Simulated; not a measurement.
# YbAs: parallel and opposed starts

Several magnetic starts are tried on YbAs.

Main program and level: unnamed code; PBEsol with U = 4.8 eV on Yb f; plane waves, collinear spin, no spin–orbit coupling.

Most raw output is cut from this account.

**1. Starting point**

Symmetry: Fm-3m, No. 225, cubic system. The conventional cell has a = 5.698 Å, b = 5.698 Å, c = 5.698 Å, α = 90.00°, β = 90.00°, γ = 90.00°. Yb has 6 As at 2.85 Å nearest. Nearest to As lie 6 Yb at 2.85 Å. Farther neighbours are not listed.

Structure file:

```cif
data_structure
_symmetry_space_group_name_H-M 'P 1'
_symmetry_Int_Tables_number 1
_cell_length_a 4.0291
_cell_length_b 4.0291
_cell_length_c 4.0291
_cell_angle_alpha 60.000
_cell_angle_beta 60.000
_cell_angle_gamma 60.000
_cell_volume 46.25
loop_
_atom_site_label
_atom_site_type_symbol
_atom_site_fract_x
_atom_site_fract_y
_atom_site_fract_z
_atom_site_occupancy
Yb1 Yb 0.00000 0.00000 0.00000 1
As2 As 0.50000 0.50000 0.50000 1
```

Open 4f shells have many stationary orbital fillings and no spin–orbit coupling acts here, so energy differences of a few meV can stem from the filling and not from the order.

**2. A first run with parallel moments**

One run in the crystal's own cell, under PBEsol with U = 4.8 eV on Yb f, shows which elements keep a moment. Transition or f elements with 0.3 μB or more enter the spin model; moments induced on other atoms do not.

Input file input.yaml:

```yaml
crystal:
  lattice:
    - [0.0, 2.849, 2.849]
    - [2.849, 0.0, 2.849]
    - [2.849, 2.849, 0.0]
  atoms:
    - { symbol: Yb, position: [0.0, 0.0, 0.0], spin: 1.0 }
    - { symbol: As, position: [0.5, 0.5, 0.5] }
magnetization:
  spin_polarized: true
kpoints:
  mp_grid: { grid: [12, 12, 12] }
hamiltonian:
  xc: pbesol
  hubbard: { sites: [{ species: Yb, l: f, u_eff: 4.8 }] }
scf:
  occupations: { method: fermi_dirac, width: 0.1 }
output:
  eigenvalues: true
```

Launch:

```
$ dft run input.yaml --threads 2 --pin off --max-ram 5120MiB --backend cpu --events-out ev --progress --plain --runs-dir out
```

It took 96 s on 2 threads of Arm Neoverse V1, shared host; peak memory 0.57 GiB; 3 min of CPU time.

No atom keeps a moment above 0.05 μB.

The run ends non-magnetic; no element reaches 0.3 μB.

**3. Parallel start**

The parallel start is run again with a narrower occupation width, which is kinder to small moments.

Edit input.yaml of step 2 so:

```diff
@@ -16,3 +16,3 @@
 scf:
-  occupations: { method: fermi_dirac, width: 0.1 }
+  occupations: { method: fermi_dirac, width: 0.08 }
 output:
```

It took 91 s on 2 threads; peak memory 0.58 GiB; 2.9 min of CPU time.

No atom keeps a moment above 0.05 μB.

The run ends non-magnetic.

**4. Compensated q=(0,0,1/2) +− start**

Some crystals lose a parallel moment but keep an opposed one, so this pattern is tried.

input.yaml, the sections that differ from step 3:

```yaml
crystal:
  lattice:
    - [0.0, 2.849, 2.849]
    - [2.849, 0.0, 2.849]
    - [5.698, 5.698, 0.0]
  atoms:
    - { symbol: Yb, position: [0.0, 0.0, 0.0], spin: 1.0 }
    - { symbol: Yb, position: [0.0, 0.0, 0.5], spin: -1.0 }
    - { symbol: As, position: [0.5, 0.5, 0.25] }
    - { symbol: As, position: [0.5, 0.5, 0.75] }
kpoints:
  mp_grid: { grid: [12, 12, 6] }
output:
  eigenvalues: true
  write_density: true
  write_potential: true
  elf: true
  volumetric_format: npy
# magnetization, hamiltonian, scf: as in step 3
```

Run time: 8.6 min. Hardware: 2 threads; peak memory 0.99 GiB.

The run was stopped unfinished when the time set aside for it ran out, so what it printed is not taken as a result.

**5. Compensated q=(0,1/2,1/2) +− start**

input.yaml, the sections that differ from step 4:

```yaml
crystal:
  lattice:
    - [0.0, 2.849, 2.849]
    - [5.698, 0.0, 5.698]
    - [5.698, 2.849, 2.849]
  atoms:
    - { symbol: Yb, position: [0.0, 0.0, 0.0], spin: 1.0 }
    - { symbol: Yb, position: [0.0, 0.5, 0.0], spin: -1.0 }
    - { symbol: As, position: [0.5, 0.0, 0.5] }
    - { symbol: As, position: [0.5, 0.5, 0.5] }
kpoints:
  mp_grid: { grid: [12, 12, 12] }
output:
  eigenvalues: true
# magnetization, hamiltonian, scf: as in step 4
```

It took 7.5 min on 2 threads; peak memory 1.6 GiB.

The run was stopped unfinished when the time set aside for it ran out, so what it printed is not taken as a result.

**6. Results**

* start “parallel +”: non-magnetic

YbAs keeps no moment at this level from any start that finished. Open 4f shells have many stationary orbital fillings and no spin–orbit coupling acts here, so energy differences of a few meV can stem from the filling and not from the order.

[Logs and program files are shortened in this print: banners, set-up blocks, solver, clock and traceback lines can be left out without a mark of their own.]

[Logs are printed without paths, hosts, clocks, repeated set-up lines and the standing remarks that a program may print on its own settings, such as how far it seeks lower states.]

[Hosts, paths, dates, database ids (printed as entryN), source tags and the programs' standing remarks are cut or masked in the printed files.]

[Where a cell is said to come from a database of computed structures, the database is the Materials Project.]
